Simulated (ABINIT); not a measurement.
**Mg2Si (Fm-3m): G0W0 with ABINIT, start to end**

How does a plane-wave GW calculation on Mg2Si (Fm-3m) run from the first input to the gap?

Method: PBE and many-body steps on it, plane waves, in ABINIT 10.8.3.

Most raw output is cut from this account.

### 1. Starting point

It takes space group Fm-3m (No. 225, cubic). Conventional cell: a = 6.350 Å, b = 6.350 Å, c = 6.350 Å, α = 90.00°, β = 90.00°, γ = 90.00°. Nearest to Mg lie 4 Si at 2.75 Å. Nearest to Si lie 8 Mg at 2.75 Å. Farther neighbours are not listed.

The cell and positions come from the Crystallography Open Database and are kept as given unless a step says otherwise.

### 2. Ground state

This step: ABINIT 10.8.3; DFT, PBE, plane waves, norm-conserving pseudopotentials.

The ground-state density comes first.

run.abi reads:

```
acell 3*1.0 Angstrom
rprim 
  -0.000000000000 3.175000000000 3.175000000000
  3.175000000000 -0.000000000000 3.175000000000
  3.175000000000 3.175000000000 -0.000000000000
ntypat 2
znucl 12 14
natom 3
typat 1 1 2
xred 
  0.250000000000 0.250000000000 0.250000000000
  0.750000000000 0.750000000000 0.750000000000
  0.000000000000 0.000000000000 0.000000000000
pp_dirpath "pseudos"
pseudos "Mg.upf, Si.upf"
ecut 38
ngkpt 6 6 6
nshiftk 1
shiftk 0 0 0
kptopt 1
chksymbreak 0
nband 17
occopt 1
tolvrs 1e-10
nstep 60
prtwf 0
optforces 0
optstress 0
indata_prefix "in"
outdata_prefix "out"
tmpdata_prefix "tmp"
```

Launch:

```
$ OMP_NUM_THREADS=1 mpirun -n 4 abinit run.abi > log
```

Run time: 9.4 s. Hardware: 4 MPI ranks of Intel Xeon 6975P-C (Granite Rapids), shared host; peak memory 0.38 GiB; 37 s of CPU time.

Numbers from this step:

- total energy: -3348.0909 eV
- gap: 0.2027 eV
- k of the valence top: 0, 0, 0
- k of the conduction bottom: 0.5, 0.5, 0
- least direct gap: 1.861 eV

The gap is indirect, with the least direct gap 1.66 eV higher.

### 3. Bands along the symmetry lines

The cheap functional maps the bands first; the places of the edges decide which points the dearer methods must see.

run.abi reads:

```
acell 3*1.0 Angstrom
rprim 
  -0.000000000000 3.175000000000 3.175000000000
  3.175000000000 -0.000000000000 3.175000000000
  3.175000000000 3.175000000000 -0.000000000000
ntypat 2
znucl 12 14
natom 3
typat 1 1 2
xred 
  0.250000000000 0.250000000000 0.250000000000
  0.750000000000 0.750000000000 0.750000000000
  0.000000000000 0.000000000000 0.000000000000
pp_dirpath "pseudos"
pseudos "Mg.upf, Si.upf"
ecut 38
iscf -2
irdden 1
kptopt 0
nkpt 50
kpt 
  0.00000000 0.00000000 0.00000000
  0.06250000 0.00000000 0.06250000
  0.12500000 0.00000000 0.12500000
  0.18750000 0.00000000 0.18750000
  0.25000000 0.00000000 0.25000000
  0.31250000 0.00000000 0.31250000
  0.37500000 0.00000000 0.37500000
  0.43750000 0.00000000 0.43750000
  0.50000000 0.00000000 0.50000000
  0.51562500 0.03125000 0.51562500
  0.53125000 0.06250000 0.53125000
  0.54687500 0.09375000 0.54687500
  0.56250000 0.12500000 0.56250000
  0.57812500 0.15625000 0.57812500
  0.59375000 0.18750000 0.59375000
  0.60937500 0.21875000 0.60937500
  0.62500000 0.25000000 0.62500000
  0.37500000 0.37500000 0.75000000
  0.32812500 0.32812500 0.65625000
  0.28125000 0.28125000 0.56250000
  0.23437500 0.23437500 0.46875000
  0.18750000 0.18750000 0.37500000
  0.14062500 0.14062500 0.28125000
  0.09375000 0.09375000 0.18750000
  0.04687500 0.04687500 0.09375000
  0.00000000 0.00000000 0.00000000
  0.06250000 0.06250000 0.06250000
  0.12500000 0.12500000 0.12500000
  0.18750000 0.18750000 0.18750000
  0.25000000 0.25000000 0.25000000
  0.31250000 0.31250000 0.31250000
  0.37500000 0.37500000 0.37500000
  0.43750000 0.43750000 0.43750000
  0.50000000 0.50000000 0.50000000
  0.50000000 0.46875000 0.53125000
  0.50000000 0.43750000 0.56250000
  0.50000000 0.40625000 0.59375000
  0.50000000 0.37500000 0.62500000
  0.50000000 0.34375000 0.65625000
  0.50000000 0.31250000 0.68750000
  0.50000000 0.28125000 0.71875000
  0.50000000 0.25000000 0.75000000
  0.50000000 0.21875000 0.71875000
  0.50000000 0.18750000 0.68750000
  0.50000000 0.15625000 0.65625000
  0.50000000 0.12500000 0.62500000
  0.50000000 0.09375000 0.59375000
  0.50000000 0.06250000 0.56250000
  0.50000000 0.03125000 0.53125000
  0.50000000 0.00000000 0.50000000
istwfk *1
nband 19
nbdbuf 2
tolwfr 1e-08
nstep 40
prtwf 0
prtvol 0
indata_prefix "in"
outdata_prefix "out"
tmpdata_prefix "tmp"
```

The job ended after 13 s (4 MPI ranks; peak memory 0.37 GiB; 53 s of CPU time).

This step gave:

- gap: 0.2027 eV
- k of the valence top: 0, 0, 0
- k of the conduction bottom: 0.5, 0, 0.5
- least direct gap: 1.861 eV

The gap is 0.203 eV, as in the run before at this level.

The electronic bands at the labelled points (eV, zero at the top of the highest filled band):

| point | band 9 | band 10 | band 11 | band 12 | band 13 | band 14 | band 15 | band 16 |
| --- | --- | --- | --- | --- | --- | --- | --- | --- |
| Γ | -9.12 | 0.00 | 0.00 | 0.00 | 1.86 | 2.56 | 2.56 | 2.56 |
| halfway | -8.39 | -2.42 | -1.26 | -1.26 | 1.22 | 1.79 | 4.80 | 4.80 |
| X | -7.13 | -4.44 | -1.95 | -1.95 | 0.20 | 0.41 | 7.94 | 7.94 |
| halfway | -7.12 | -4.33 | -2.60 | -1.87 | 0.39 | 1.26 | 7.04 | 7.29 |
| U | -7.15 | -4.01 | -3.44 | -1.63 | 0.70 | 2.98 | 5.86 | 6.08 |
| jump to K | -7.15 | -4.01 | -3.44 | -1.63 | 0.70 | 2.98 | 5.86 | 6.08 |
| halfway | -8.32 | -2.90 | -1.97 | -0.39 | 2.37 | 3.38 | 3.46 | 3.79 |
| Γ | -9.12 | 0.00 | 0.00 | 0.00 | 1.86 | 2.56 | 2.56 | 2.56 |
| halfway | -8.58 | -2.79 | -0.43 | -0.43 | 1.65 | 3.02 | 3.02 | 4.82 |
| L | -7.69 | -4.76 | -0.70 | -0.70 | 1.25 | 2.55 | 2.55 | 5.01 |
| halfway | -7.43 | -4.38 | -2.49 | -1.47 | 2.16 | 2.40 | 4.51 | 5.07 |
| W | -7.08 | -3.60 | -3.60 | -2.66 | 2.67 | 3.57 | 3.57 | 3.90 |
| halfway | -7.11 | -4.23 | -2.66 | -2.37 | 1.17 | 1.50 | 5.87 | 6.01 |
| X | -7.13 | -4.44 | -1.95 | -1.95 | 0.20 | 0.41 | 7.94 | 7.94 |

### 4. Empty states on the mesh, 4×4×4 mesh, 165 bands

The sums over transitions need many empty states on a uniform mesh; this step solves for them.

run.abi reads:

```
acell 3*1.0 Angstrom
rprim 
  -0.000000000000 3.175000000000 3.175000000000
  3.175000000000 -0.000000000000 3.175000000000
  3.175000000000 3.175000000000 -0.000000000000
ntypat 2
znucl 12 14
natom 3
typat 1 1 2
xred 
  0.250000000000 0.250000000000 0.250000000000
  0.750000000000 0.750000000000 0.750000000000
  0.000000000000 0.000000000000 0.000000000000
pp_dirpath "pseudos"
pseudos "Mg.upf, Si.upf"
ecut 38
ngkpt 4 4 4
nshiftk 1
shiftk 0 0 0
kptopt 1
chksymbreak 0
irdden 1
istwfk *1
nband 165
prtvol 0
optdriver 6
gwr_task "HDIAGO"
paral_kgb 0
occopt 1
indata_prefix "in"
outdata_prefix "out"
tmpdata_prefix "tmp"
```

Wall time 2.5 min (4 MPI ranks); peak memory 5.3 GiB; 9.8 min of CPU time.

This step gave:

```
gap                                                           : 0.2028 eV
k of the valence top                                          : 0, 0, 0
k of the conduction bottom                                    : 0.5, 0.5, 0
least direct gap                                              : 1.861 eV
k points computed                                             : 8
lowest point of the top converged band, above the valence top : 89.2123 eV
```

On this mesh the gap is 0.203 eV.

### 5. Screening, 4×4×4 mesh, 157 bands, screening to 163.3 eV

The RPA dielectric matrix is built and inverted for each q.

This step: RPA screening on PBE, plane waves, norm-conserving pseudopotentials.

Changes to run.abi since step 4:

```diff
@@ -21,10 +21,11 @@
 chksymbreak 0
-irdden 1
 istwfk *1
-nband 165
-prtvol 0
-optdriver 6
-gwr_task "HDIAGO"
-paral_kgb 0
 occopt 1
+irdwfk 1
+optdriver 3
+nband 157
+ecuteps 6
+inclvkb 2
+awtr 1
+symchi 1
 indata_prefix "in"
```

Elapsed: 86 s, on 4 MPI ranks; peak memory 1.7 GiB.

This step gave:

* ε∞ with local fields, on this mesh, along the program's q direction: 27.71
* the same without local fields: 31.60
* plasma frequency: 22.74 eV
* plane waves in the screening matrix: 307

Local fields lower ε∞ by 12 %.

### 6. Self-energy, 4×4×4 mesh, 157 bands, screening to 163.3 eV

The self-energy is evaluated for the states that the input lists, and the levels follow from it, in one-shot runs by the linearised quasiparticle equation.

This step: G0W0 on PBE, plane waves, norm-conserving pseudopotentials.

Changes to run.abi since step 5:

```diff
@@ -24,8 +24,17 @@
 irdwfk 1
-optdriver 3
+optdriver 4
 nband 157
+gwcalctyp 0
+ecutsigx 38
+symsigma 1
+nkptgw 2
+kptgw 
+  0.0000000000 0.0000000000 0.0000000000
+  0.5000000000 0.5000000000 0.0000000000
+bdgw 
+  10 16
+  11 14
 ecuteps 6
-inclvkb 2
-awtr 1
-symchi 1
+irdscr 1
+ppmodel 1
 indata_prefix "in"
```

Run time: 27 s. Hardware: 4 MPI ranks; peak memory 1.7 GiB; 1.8 min of CPU time.

This step gave:

| Property | Result |
| --- | --- |
| G0W0 gap on the points computed | 0.6250 eV |
| starting gap on the mesh | 0.2028 eV |
| k of the valence top | 0, 0, 0 |
| k of the conduction bottom | 0.5, 0.5, 0 |
| Z at the valence top | 0.754 |
| Z at the conduction bottom | 0.777 |
| least direct G0W0 gap on the computed points | 2.341 eV |

The gap on the mesh goes from 0.20 eV to 0.63 eV, a correction of +0.42 eV.

Limits: finite bands, cutoff and mesh; coarse k mesh. v1 is the top filled band, c1 the lowest empty one. Levels before and after the correction, in eV, zero at the valence-band top of each column:

|  | conduction bottom | valence top |
| --- | --- | --- |
| Kohn-Sham | 0.20 | 0.00 |
| G0W0 | 0.62 | 0.00 |

|  | level | energy (eV) |
| --- | --- | --- |
| Kohn-Sham | Γ v3-v1 | 0.000 |
| Kohn-Sham | Γ c1 | 1.861 |
| Kohn-Sham | Γ c2-c4 | 2.564 |
| Kohn-Sham | (0.5 0.5 0) v2-v1 | -1.947 |
| Kohn-Sham | (0.5 0.5 0) c1 | 0.203 |
| Kohn-Sham | (0.5 0.5 0) c2 | 0.407 |
| G0W0 | Γ v3-v1 | 0.000 |
| G0W0 | Γ c1 | 2.341 |
| G0W0 | Γ c2-c4 | 3.250 |
| G0W0 | (0.5 0.5 0) v2-v1 | -1.944 |
| G0W0 | (0.5 0.5 0) c1 | 0.625 |
| G0W0 | (0.5 0.5 0) c2 | 0.998 |

### 7. Where the time went

Times are wall times on 4 MPI ranks of Intel Xeon 6975P-C (Granite Rapids), shared host, good to a factor of about two.

| step | time | share | memory (GiB) |
| --- | --- | --- | --- |
| ground state | 9.4 s | 3 % | 0.38 |
| bands along the symmetry lines | 13 s | 5 % | 0.37 |
| empty states on the mesh | 2.5 min | 52 % | 5.3 |
| screening | 86 s | 30 % | 1.7 |
| self-energy | 27 s | 10 % | 1.7 |

### 8. Results

```
PBE gap              : 0.20 eV, indirect
G0W0 gap on the mesh : 0.63 eV
GW settings          : 4×4×4 mesh, 157 bands, screening to 163.3 eV, Godby-Needs plasmon pole
known limits         : not at the basis limit; mesh may overstate the screening; coarse k mesh
```

**Reading.** G0W0 moves the gap on the mesh from 0.20 eV to 0.63 eV (+0.42 eV), with Z of 0.75 and 0.78 at the edges. Local fields lower the RPA ε∞ on this mesh from 31.60 to 27.71. Only 2 of the mesh's irreducible points were corrected, so a valley elsewhere could overtake. The dearest step here is «empty states on the mesh». Bands and cutoff are finite, so the gap is not at the basis limit. The miss can reach some tenths of an eV and take either sign; the mesh is an error of its own. In the G0W0 run levels were corrected at 2 k points alone, so a gap called «on the mesh» is the least over those, and an edge elsewhere would be missed. The 4×4×4 mesh is coarse for this cell, which bears on the long-range parts of exchange and screening. The RPA ε∞ on this mesh reaches over 25; with a narrow direct gap a coarse mesh can overstate it, and the correction is then too small.

[Paths, hosts, dates, memory and timing lines, banners, echoed tables and standing remarks are left out of the program output.]

[Logs are printed without paths, hosts, clocks, repeated set-up lines and the standing remarks that a program may print on its own settings, such as how far it seeks lower states.]

[Runs of the session that timed out or met a known fault of the program may be left out.]

[Hosts, paths, dates, database ids (printed as entryN), source tags and the programs' standing remarks are cut or masked in the printed files.]

[G0W0 gaps are taken among the corrected bands and points alone; a level outside them can change the order at an edge.]

[Where the unnamed code stands beside ABINIT at settings called matched, ABINIT's density can come from a denser mesh and the files from another edition; pairs whose starting gaps differed by over 0.03 eV were left out, so agreement reads better than it is.]
